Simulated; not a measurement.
**B_Li (+2) in a 64-atom cell of LiLaO2 (P2_1/c)**

How does the lattice of LiLaO2 (P2_1/c) respond to B_Li at charge +2, and which states lie at the filling edge? The model is a cell of 64 host atoms with 1 Li taken out and 1 B put in.

Calculated with an electronic-structure code; plane-wave PAW DFT, PBEsol; relaxation and single points of a defect supercell at fixed charge in a uniform background.

## 1. Set-up

The cell holds 64 atoms: 15 Li, 1 B, 16 La and 32 O. Cell: a = 10.981 Å, b = 9.563 Å, c = 10.981 Å, α = 111.2°, β = 111.8°, γ = 111.1°. It derives from LiLaO2 (space group P2_1/c). Nearest the centre at fractional (0.664, 0.676, 0.653): B12 at 0.00 Å, O52 at 1.91 Å, O56 at 1.99 Å, O44 at 2.13 Å, O40 at 2.13 Å, La32 at 2.75 Å, O57 at 2.87 Å, La28 at 2.95 Å. The cell carries charge +2.

The host's dielectric constants go in as inputs: (4.50, 4.58, 4.51) for the electrons alone, principal values (19.87, 20.07, 24.42) with the ions, from a response run on this crystal (DFPT, PBEsol) at that run's own cell.

The cell's shortest repeat is 9.6 Å.

## 2. Geometry, PBEsol

Each atom starts 0.05 Å or so off its site in a random direction. Forces are taken at one point at (¼, ¼, ¼). The cell holds 2 electrons fewer than the neutral one, with a uniform background that keeps it neutral on the whole.

The input, qp2.relax/input.yaml:

```yaml
crystal:
  lattice:
    - [-7.10172383, 6.15869257, 5.67639954]
    - [4.55785073, -6.15869257, 5.72242795]
    - [7.10172383, 6.15869257, -5.67639954]
  atoms:
    - { symbol: Li, position: [0.33570452, 0.3238903, 0.34722589] }
    - { symbol: Li, position: [0.33570452, 0.8238903, 0.84722589] }
    - { symbol: Li, position: [0.83570452, 0.3238903, 0.84722589] }
    - { symbol: Li, position: [0.83570452, 0.8238903, 0.34722589] }
    - { symbol: Li, position: [0.02333559, 0.4261097, 0.26181421] }
    - { symbol: Li, position: [0.02333559, 0.9261097, 0.76181421] }
    - { symbol: Li, position: [0.52333559, 0.4261097, 0.76181421] }
    - { symbol: Li, position: [0.52333559, 0.9261097, 0.26181421] }
    - { symbol: Li, position: [0.16429548, 0.1761097, 0.65277411] }
    - { symbol: Li, position: [0.16429548, 0.6761097, 0.15277411] }
    - { symbol: Li, position: [0.66429548, 0.1761097, 0.15277411] }
    - { symbol: Li, position: [0.66429548, 0.6761097, 0.65277411] }
    - { symbol: Li, position: [0.47666441, 0.0738903, 0.73818579] }
    - { symbol: Li, position: [0.47666441, 0.5738903, 0.23818579] }
    - { symbol: Li, position: [0.97666441, 0.0738903, 0.23818579] }
    - { symbol: Li, position: [0.97666441, 0.5738903, 0.73818579] }
    - { symbol: La, position: [0.31346854, 0.49787746, 0.61403179] }
    - { symbol: La, position: [0.31346854, 0.99787746, 0.11403179] }
    - { symbol: La, position: [0.81346854, 0.49787746, 0.11403179] }
    - { symbol: La, position: [0.81346854, 0.99787746, 0.61403179] }
    - { symbol: La, position: [0.11615433, 0.25212254, 0.06559107] }
    - { symbol: La, position: [0.11615433, 0.75212254, 0.56559107] }
    - { symbol: La, position: [0.61615433, 0.25212254, 0.56559107] }
    - { symbol: La, position: [0.61615433, 0.75212254, 0.06559107] }
    - { symbol: La, position: [0.18653146, 0.00212254, 0.38596821] }
    - { symbol: La, position: [0.18653146, 0.50212254, 0.88596821] }
    - { symbol: La, position: [0.68653146, 0.00212254, 0.88596821] }
    - { symbol: La, position: [0.68653146, 0.50212254, 0.38596821] }
    - { symbol: La, position: [0.38384567, 0.24787746, 0.93440893] }
    - { symbol: La, position: [0.38384567, 0.74787746, 0.43440893] }
    - { symbol: La, position: [0.88384567, 0.24787746, 0.43440893] }
    - { symbol: La, position: [0.88384567, 0.74787746, 0.93440893] }
    - { symbol: O, position: [0.12729314, 0.05250471, 0.16469353] }
    - { symbol: O, position: [0.12729314, 0.55250471, 0.66469353] }
    - { symbol: O, position: [0.62729314, 0.05250471, 0.66469353] }
    - { symbol: O, position: [0.62729314, 0.55250471, 0.16469353] }
    - { symbol: O, position: [0.11218881, 0.19749529, 0.82478842] }
    - { symbol: O, position: [0.11218881, 0.69749529, 0.32478842] }
    - { symbol: O, position: [0.61218881, 0.19749529, 0.32478842] }
    - { symbol: O, position: [0.61218881, 0.69749529, 0.82478842] }
    - { symbol: O, position: [0.37270686, 0.44749529, 0.83530647] }
    - { symbol: O, position: [0.37270686, 0.94749529, 0.33530647] }
    - { symbol: O, position: [0.87270686, 0.44749529, 0.33530647] }
    - { symbol: O, position: [0.87270686, 0.94749529, 0.83530647] }
    - { symbol: O, position: [0.38781119, 0.30250471, 0.17521158] }
    - { symbol: O, position: [0.38781119, 0.80250471, 0.67521158] }
    - { symbol: O, position: [0.88781119, 0.30250471, 0.67521158] }
    - { symbol: O, position: [0.88781119, 0.80250471, 0.17521158] }
    - { symbol: O, position: [0.08328271, 0.18499896, 0.47130777] }
    - { symbol: O, position: [0.08328271, 0.68499896, 0.97130777] }
    - { symbol: O, position: [0.58328271, 0.18499896, 0.97130777] }
    - { symbol: O, position: [0.58328271, 0.68499896, 0.47130777] }
    - { symbol: O, position: [0.28630881, 0.06500104, 0.64828375] }
    - { symbol: O, position: [0.28630881, 0.56500104, 0.14828375] }
    - { symbol: O, position: [0.78630881, 0.06500104, 0.14828375] }
    - { symbol: O, position: [0.78630881, 0.56500104, 0.64828375] }
    - { symbol: O, position: [0.41671729, 0.31500104, 0.52869223] }
    - { symbol: O, position: [0.41671729, 0.81500104, 0.02869223] }
    - { symbol: O, position: [0.91671729, 0.31500104, 0.02869223] }
    - { symbol: O, position: [0.91671729, 0.81500104, 0.52869223] }
    - { symbol: O, position: [0.21369119, 0.43499896, 0.35171625] }
    - { symbol: O, position: [0.21369119, 0.93499896, 0.85171625] }
    - { symbol: O, position: [0.71369119, 0.43499896, 0.85171625] }
    - { symbol: O, position: [0.71369119, 0.93499896, 0.35171625] }
  supercell: [1, 1, 1]
  defects: [{ substitution: { at: 11, symbol: B } }]
total_charge: 2
basis:
  ecutwfc: 420
  xc_grid: 2
hamiltonian:
  xc: pbesol
kpoints:
  mp_grid: { grid: [1, 1, 1], shift: [0.25, 0.25, 0.25] }
scf:
  occupations: { method: fixed }
  max_iter: 60
output:
  forces: true
  charged_corrections:
    epsilon: [4.5, 4.58, 4.51]
    static_epsilon: [[20.94, 0.0, 1.74], [0.0, 19.87, 0.0], [1.74, 0.0, 23.55]]
relax:
  f_tol: 0.02
  max_steps: 80
  random_displacement: { amplitude: 0.05, seed: 1047 }
checkpoint:
  write: "../qp2.relax.run"
  compress: false
  write_wavefunctions: true
  write_every: 100000
```

On the command line:

```
dft run input.yaml --threads 4 --pin off --max-ram 7536MiB --backend cpu --events-out ev --progress --plain --runs-dir out
```

Numbers of over 12 decimals in the logs are rounded to 6 here.

The program printed:

```text
[... repeated set-up lines and file paths are left out, and long positions are rounded to six places ...]
Engine: dft, aarch64-unknown-linux-gnu
Pseudopotentials: kind: paw
Pseudopotential: Li, paw, valence charge 3, recommended cutoff 420 eV (normal), Li.paw
Pseudopotential: B, paw, valence charge 3, recommended cutoff 420 eV (normal), B.paw
Pseudopotential: La, paw, valence charge 11, recommended cutoff 420 eV (normal), La.paw
Pseudopotential: O, paw, valence charge 6, recommended cutoff 420 eV (normal), O.paw
Functional definition: PBEsol
  exchange = pbesol_x
  correlation = pbesol_c
Crystal: 64 atoms, lattice volume = 819.245 Å³
Basis set: ecut = 420 eV, 16015 PW (Γ), exchange–correlation on 150×128×150 points (8 copies of the dense FFT grid, shifted against one another)
Bands: 271, of which v1, the nominal top of the filled ones, is band 207 counted from 1 (206 counted from 0)
Symmetry: 1 space group operations
k-points: 1
Non-local potential: Li, projectors of the file, l = 0: 3, l = 1: 2, l = 2: 1
Non-local potential: B, projectors of the file, l = 0: 2, l = 1: 2, l = 2: 1
Non-local potential: La, projectors of the file, l = 0: 3, l = 1: 2, l = 2: 2, l = 3: 3
Non-local potential: O, projectors of the file, l = 0: 2, l = 1: 2, l = 2: 1
PAW form: soft (Blöchl's): semilocal exchange-correlation on the pseudo side does not see the compensation charge
PAW frozen core: B, regenerated for the run's functional, and the local potential with it (the file was generated under x = pbe(κ = 0.804, μ = 0.219515), c = pbe(β = 0.066725))
PAW frozen core: La, regenerated for the run's functional, and the local potential with it (the file was generated under x = pbe(κ = 0.804, μ = 0.219515), c = pbe(β = 0.066725))
PAW frozen core: O, regenerated for the run's functional, and the local potential with it (the file was generated under x = pbe(κ = 0.804, μ = 0.219515), c = pbe(β = 0.066725))
PAW one-centre angular grid: Li, 110 points (default); XC on 64 Gauss nodes
PAW one-centre angular grid: B, 110 points (default); XC on 64 Gauss nodes
PAW one-centre angular grid: La, 590 points (default); XC on 64 Gauss nodes
PAW one-centre angular grid: O, 110 points (default); XC on 64 Gauss nodes
Initial density: superposition of atomic densities (neutral atoms scaled as one to the charged cell's electrons: chi_scale 0, normalization atom), corrected by the library's trained network
Initial wavefunctions: pseudopotential atomic-orbital guess
Functional: x = pbesol(κ = 0.804, μ = 0.123457), c = pbesol(β = 0.046)
SCF iter   1: F=—  HF=-119841.212571 eV  |F-HF|=—  |Δ(HF+E_count)|=         —  Δρ=1.35e-2  dr2=3.94e0  ethr=1.77e-3  ⟨swp⟩=4.0  Hψ=794  notcnv=0  defer=59
preconditioner: auto → Resta (q_TF=auto, 2.435 Å⁻¹)  ε∞=5.0  [insulator: Δε(μ)=2.259 eV  Ē_g=12.116 eV  n_scr=198 (ndim 8)  ℏωp=24.3 eV  f_vac=0.000  ε∞_Penn≈5.0]
SCF iter   2: F=—  HF=-119840.338819 eV  |F-HF|=—  |Δ(HF+E_count)|=   8.74e-1  Δρ=6.40e-3  dr2=7.24e-1  ethr=9.51e-4  ⟨swp⟩=4.0  Hψ=385  notcnv=0  defer=62
SCF iter   3: F=—  HF=-119840.181370 eV  |F-HF|=—  |Δ(HF+E_count)|=   1.57e-1  Δρ=4.42e-3  dr2=1.77e-1  ethr=1.75e-4  ⟨swp⟩=5.0  Hψ=465  notcnv=0  defer=62
SCF iter   4: F=—  HF=-119840.148493 eV  |F-HF|=—  |Δ(HF+E_count)|=   3.29e-2  Δρ=1.73e-3  dr2=2.12e-2  ethr=4.28e-5  ⟨swp⟩=3.0  Hψ=459  notcnv=0  defer=62
SCF iter   5: F=—  HF=-119840.145245 eV  |F-HF|=—  |Δ(HF+E_count)|=   3.25e-3  Δρ=1.19e-3  dr2=1.28e-2  ethr=5.12e-6  ⟨swp⟩=3.0  Hψ=395  notcnv=0  defer=62
SCF iter   6: F=—  HF=-119840.143009 eV  |F-HF|=—  |Δ(HF+E_count)|=   2.24e-3  Δρ=2.65e-4  dr2=7.21e-4  ethr=3.10e-6  ⟨swp⟩=3.0  Hψ=399  notcnv=0  defer=62
SCF iter   7: F=—  HF=-119840.143031 eV  |F-HF|=—  |Δ(HF+E_count)|=   2.25e-5  Δρ=1.46e-4  dr2=2.79e-4  ethr=1.74e-7  ⟨swp⟩=3.0  Hψ=479  notcnv=0  defer=62
SCF iter   8: F=—  HF=-119840.142994 eV  |F-HF|=—  |Δ(HF+E_count)|=   3.75e-5  Δρ=6.25e-5  dr2=5.03e-5  ethr=6.75e-8  ⟨swp⟩=2.0  Hψ=375  notcnv=0  defer=62
SCF iter   9: F=-119840.142987 eV  HF=-119840.142986 eV  |F-HF|=1.34e-7  |Δ(HF+E_count)|=   7.42e-6  Δρ=1.61e-5  dr2=2.04e-6  ethr=2.42e-9  ⟨swp⟩=3.0  Hψ=1023  notcnv=0
SCF 1 converged in 9 iterations: F = -119840.142987 eV  dr2 = 2.04e-6
  greatest PAW one-centre occupation: 1.000 electrons in one spin orbital (limit 2), on the Li atom at site 5 (counted from 0), in its partial waves of l = 0
relax step   1: F+E_penalty+E_count = -119840.14298650 eV  Δ(F+E_penalty+E_count) = +0.000e0 eV  max|allowed force component| = 4.496e0 eV/Å  Δτ_max = 0.0000 Å  (9 SCF iters, dr2 threshold 1.00e-5 eV, accepted)
[... the SCF cycles and remarks between the steps are left out from here to the last step ...]
relax step   2: F+E_penalty+E_count = -119843.63120009 eV  Δ(F+E_penalty+E_count) = -3.488e0 eV  max|allowed force component| = 3.747e0 eV/Å  Δτ_max = 0.1949 Å  (7 SCF iters, dr2 threshold 1.00e-4 eV, accepted)
relax step   3: F+E_penalty+E_count = -119845.84746507 eV  Δ(F+E_penalty+E_count) = -2.216e0 eV  max|allowed force component| = 2.625e0 eV/Å  Δτ_max = 0.1957 Å  (6 SCF iters, dr2 threshold 1.00e-4 eV, accepted)
relax step   4: F+E_penalty+E_count = -119846.82433460 eV  Δ(F+E_penalty+E_count) = -9.769e-1 eV  max|allowed force component| = 1.201e0 eV/Å  Δτ_max = 0.1969 Å  (6 SCF iters, dr2 threshold 1.00e-4 eV, accepted)
relax step   5: F+E_penalty+E_count = -119846.85319601 eV  Δ(F+E_penalty+E_count) = -2.886e-2 eV  max|allowed force component| = 1.133e0 eV/Å  Δτ_max = 0.2000 Å  (7 SCF iters, dr2 threshold 1.00e-4 eV, accepted)
relax step   6: F+E_penalty+E_count = -119847.17464614 eV  Δ(F+E_penalty+E_count) = -3.215e-1 eV  max|allowed force component| = 3.594e-1 eV/Å  Δτ_max = 0.1415 Å  (6 SCF iters, dr2 threshold 1.00e-4 eV, accepted)
relax step   7: F+E_penalty+E_count = -119847.32857256 eV  Δ(F+E_penalty+E_count) = -1.539e-1 eV  max|allowed force component| = 5.966e-1 eV/Å  Δτ_max = 0.1967 Å  (7 SCF iters, dr2 threshold 1.30e-5 eV, accepted)
relax step   8: F+E_penalty+E_count = -119847.51384331 eV  Δ(F+E_penalty+E_count) = -1.853e-1 eV  max|allowed force component| = 6.366e-1 eV/Å  Δτ_max = 0.1972 Å  (6 SCF iters, dr2 threshold 3.58e-5 eV, accepted)
relax step   9: F+E_penalty+E_count = -119847.55958119 eV  Δ(F+E_penalty+E_count) = -4.574e-2 eV  max|allowed force component| = 5.534e-1 eV/Å  Δτ_max = 0.0295 Å  (4 SCF iters, dr2 threshold 1.00e-4 eV, accepted)
relax step  10: F+E_penalty+E_count = -119847.65032547 eV  Δ(F+E_penalty+E_count) = -9.074e-2 eV  max|allowed force component| = 3.485e-1 eV/Å  Δτ_max = 0.1385 Å  (6 SCF iters, dr2 threshold 1.00e-4 eV, accepted)
[...]
relax step  16: F+E_penalty+E_count = -119847.68914037 eV  Δ(F+E_penalty+E_count) = +5.711e-3 eV  max|allowed force component| = 2.128e-1 eV/Å  Δτ_max = 0.1819 Å  (7 SCF iters, dr2 threshold 4.82e-6 eV, rejected (line search))
relax step  17: F+E_penalty+E_count = -119847.69906922 eV  Δ(F+E_penalty+E_count) = -4.218e-3 eV  max|allowed force component| = 1.175e-1 eV/Å  Δτ_max = 0.0638 Å  (8 SCF iters, accepted)
relax step  18: F+E_penalty+E_count = -119847.70477427 eV  Δ(F+E_penalty+E_count) = -5.705e-3 eV  max|allowed force component| = 7.193e-2 eV/Å  Δτ_max = 0.1000 Å  (5 SCF iters, dr2 threshold 1.38e-5 eV, accepted)
relax step  19: F+E_penalty+E_count = -119847.71295309 eV  Δ(F+E_penalty+E_count) = -8.179e-3 eV  max|allowed force component| = 1.501e-1 eV/Å  Δτ_max = 0.1463 Å  (7 SCF iters, dr2 threshold 1.94e-6 eV, accepted)
relax step  20: F+E_penalty+E_count = -119847.72092845 eV  Δ(F+E_penalty+E_count) = -7.975e-3 eV  max|allowed force component| = 2.555e-1 eV/Å  Δτ_max = 0.1951 Å  (6 SCF iters, dr2 threshold 8.45e-6 eV, accepted)
relax step  21: F+E_penalty+E_count = -119847.72500588 eV  Δ(F+E_penalty+E_count) = -4.077e-3 eV  max|allowed force component| = 1.672e-1 eV/Å  Δτ_max = 0.0177 Å  (5 SCF iters, dr2 threshold 6.53e-5 eV, accepted)
relax step  22: F+E_penalty+E_count = -119847.72864734 eV  Δ(F+E_penalty+E_count) = -3.641e-3 eV  max|allowed force component| = 2.870e-2 eV/Å  Δτ_max = 0.0801 Å  (6 SCF iters, dr2 threshold 1.20e-5 eV, accepted)
relax step  23: F+E_penalty+E_count = -119847.73419422 eV  Δ(F+E_penalty+E_count) = -5.547e-3 eV  max|allowed force component| = 7.725e-2 eV/Å  Δτ_max = 0.1482 Å  (9 SCF iters, accepted)
relax step  24: F+E_penalty+E_count = -119847.74023723 eV  Δ(F+E_penalty+E_count) = -6.043e-3 eV  max|allowed force component| = 1.416e-1 eV/Å  Δτ_max = 0.1958 Å  (9 SCF iters, accepted)
relax step  25: F+E_penalty+E_count = -119847.74364038 eV  Δ(F+E_penalty+E_count) = -3.403e-3 eV  max|allowed force component| = 9.319e-2 eV/Å  Δτ_max = 0.0405 Å  (4 SCF iters, dr2 threshold 2.00e-5 eV, accepted)
relax step  26: F+E_penalty+E_count = -119847.74488209 eV  Δ(F+E_penalty+E_count) = -1.242e-3 eV  max|allowed force component| = 2.815e-2 eV/Å  Δτ_max = 0.0364 Å  (6 SCF iters, dr2 threshold 3.76e-6 eV, accepted)
relax step  27: F+E_penalty+E_count = -119847.74578984 eV  Δ(F+E_penalty+E_count) = -9.078e-4 eV  max|allowed force component| = 2.477e-2 eV/Å  Δτ_max = 0.0133 Å  (7 SCF iters, accepted)
relax step  28: F+E_penalty+E_count = -119847.74584068 eV  Δ(F+E_penalty+E_count) = -5.084e-5 eV  max|allowed force component| = 3.767e-2 eV/Å  Δτ_max = 0.0286 Å  (7 SCF iters, accepted)
relax step  29: F+E_penalty+E_count = -119847.74603468 eV  Δ(F+E_penalty+E_count) = -1.940e-4 eV  max|allowed force component| = 1.984e-2 eV/Å  Δτ_max = 0.0197 Å  (5 SCF iters, dr2 threshold 1.10e-6 eV, accepted)
iter 1 solved again at ethr=2.17e-10 eV; its pass at ethr=3.10e-3 eV (dr2=9.00e-7 eV) is discarded
SCF iter   1: F=—  HF=-119847.746018 eV  |F-HF|=—  |Δ(HF+E_count)|=         —  Δρ=1.15e-5  dr2=8.99e-7  ethr=2.17e-10  ⟨swp⟩=1.0  Hψ=616  notcnv=0  defer=56
SCF iter   2: F=—  HF=-119847.746035 eV  |F-HF|=—  |Δ(HF+E_count)|=   1.74e-5  Δρ=4.39e-6  dr2=1.59e-7  ethr=2.17e-10  ⟨swp⟩=2.0  Hψ=422  notcnv=0  defer=56
SCF iter   3: F=-119847.746035 eV  HF=-119847.746035 eV  |F-HF|=2.19e-8  |Δ(HF+E_count)|=   1.75e-8  Δρ=2.39e-6  dr2=6.18e-8  ethr=2.42e-11  ⟨swp⟩=4.0  Hψ=856  notcnv=0
SCF 30 converged in 3 iterations: F = -119847.746035 eV  dr2 = 6.18e-8
relax step  30: F+E_penalty+E_count = -119847.74603518 eV  Δ(F+E_penalty+E_count) = -4.981e-7 eV  max|allowed force component| = 1.958e-2 eV/Å  Δτ_max = 0.0000 Å  (3 SCF iters, accepted)
NSCF: frozen V_eff on 1 k-points
the band table was solved once a step of the walk had ended and its energy, with any forces and stress, was formed, with the checks that follow a solve (1379 applications of the Hamiltonian). They found nothing against the state; [...]
SCF converged after 3 iterations
Free energy (F): -119847.746035 eV
Harris-Foulkes:  -119847.746035 eV  (|F-HF|=2.19e-8)
Internal energy: -119847.746035 eV  (E = F + TS)
E sigma→0 (E₀):  -119847.746035 eV
Fermi energy:    8.627399 eV
--- Per-component energies (eV) ---
  E_band       = -1217.251789
  E_kinetic    = 9072.591791
  E_local      = -16171.039030  (includes V_loc(G=0)·N_el)
  E_nonlocal   = 2624.100503
  E_hartree    = 5625.949517
  E_xc         = -4762.119071
  E_vxc        = -5626.720789  (∫ρ·V_xc dr)
  E_paw        = -90509.321130  (= ΣΔE_a)
  E_vpaw       = -2368.162375  (= ΣTr[D̂ρ^β])
  E_aug_tail   = 0.077516  (compensation charges beyond the density's cutoff)
  E_ewald      = -25731.842207
  E_core_change = 3.856075  (= ΣΔE_core)
  E_smearing   = -0.000000  (= −TS)
  E_closure    = -0.000000  (closes the sum)
  E_deformation_potential = 41.176295  (in the stress; not in F)
  Σ components = -119847.746035   (vs F -119847.746035, Δ=0.00e0)
--- Forces (eV/Å), atoms counted from 1 ---
  atom   1  Li    -0.00056908     0.00051172     0.00267862
  atom   2  Li    -0.00105592    -0.00174843     0.00136632
  [... 9 atoms left out ...]
  atom  12  B     -0.01748940    -0.01957650     0.01584337
  [... 14 atoms left out ...]
  atom  27  La    -0.00158628     0.00118474     0.00420186
  atom  28  La     0.01137854     0.00816513    -0.00020284
  [... 3 atoms left out ...]
  atom  32  La     0.00219394     0.00373065    -0.00414044
  [... 7 atoms left out ...]
  atom  40  O      0.00100407    -0.00007179    -0.00082272
  [... 3 atoms left out ...]
  atom  44  O      0.00803404     0.00667032    -0.00157853
  [... 7 atoms left out ...]
  atom  52  O      0.00220537     0.00508466    -0.00365668
  [... 3 atoms left out ...]
  atom  56  O      0.00403564     0.00510265    -0.00964909
  atom  57  O     -0.00158409     0.00091107    -0.00232384
  [... 7 atoms left out ...]
  max |Σ_I F_I| component: 3.20e-5 eV/Å
--- Charged-cell corrections in eV (Makov–Payne, q = +2.000 e, ε = [[20.940, 0.000, 1.740], [0.000, 19.870, 0.000], [1.740, 0.000, 23.550]]) ---
  F (periodic)     = -119847.746035  (uncorrected; the corrections below are reported, never added to it)
  E_corr1          = +0.413392  (monopole, q²α_M/2ε̄L, of the cell on which ε is isotropic)
  F Makov-Payne    = -119847.332643  (F + E_corr1; no measured alignment; for a localised charge, not one spread in a band: unchecked)
  no potential alignment in this run, which stands beside a crystal: run the host's input off dft write-host-input, and read the two finished runs by dft place-levels (neither reads a slab, a wire or a sheet, whose cell leaves a vacuum)
--- Band table (eV) ---
  k-point 0: bands = ["-34.4030", "-34.3223", "-33.9456", "-33.9022", [... 263 left out ...] "14.0782", "14.0842", "14.0905", "14.0931"]
--- Relaxed structure (30 steps of the walk, 29 accepted, 0 SCFs on fresh bases) ---
  F+E_penalty+E_count = -119847.74603518 eV   max|allowed force component| = 1.958e-2 eV/Å
  atoms:
    - { symbol: Li, position: [0.397029, 0.396437, 0.390296] }
    - { symbol: Li, position: [0.330410, 0.823111, 0.845714] }
    [... 9 atoms left out ...]
    - { symbol: B, position: [0.733860, 0.714815, 0.652342] }
    [... 14 atoms left out ...]
    - { symbol: La, position: [0.678048, -0.008349, 0.884722] }
    - { symbol: La, position: [0.686688, 0.485660, 0.362947] }
    [... 3 atoms left out ...]
    - { symbol: La, position: [0.872358, 0.735327, 0.940968] }
    [... 7 atoms left out ...]
    - { symbol: O, position: [0.608923, 0.697693, 0.838992] }
    [... 3 atoms left out ...]
    - { symbol: O, position: [0.843216, 0.894037, 0.791560] }
    [... 7 atoms left out ...]
    - { symbol: O, position: [0.604502, 0.671283, 0.518687] }
    [... 3 atoms left out ...]
    - { symbol: O, position: [0.773470, 0.589641, 0.646164] }
    - { symbol: O, position: [0.415446, 0.310913, 0.529620] }
    [... 7 atoms left out ...]
```

It took 4.6 min on 4 threads of Arm Neoverse V2, shared host; peak memory 1.6 GiB.

(Continued in part 2 of 2.)

[Logs are printed without paths, hosts, clocks, repeated set-up lines and the standing remarks that a program may print on its own settings, such as how far it seeks lower states.]

[Hosts, paths, dates, database ids (printed as entryN), source tags and the programs' standing remarks are cut or masked in the printed files.]

[A defect's name tells the site on which it was built; relaxed atoms can leave that site.]

[For some hosts the program warned that the k-mesh of the response run may be too coarse for force constants and the static dielectric constant; such warnings are not shown here.]
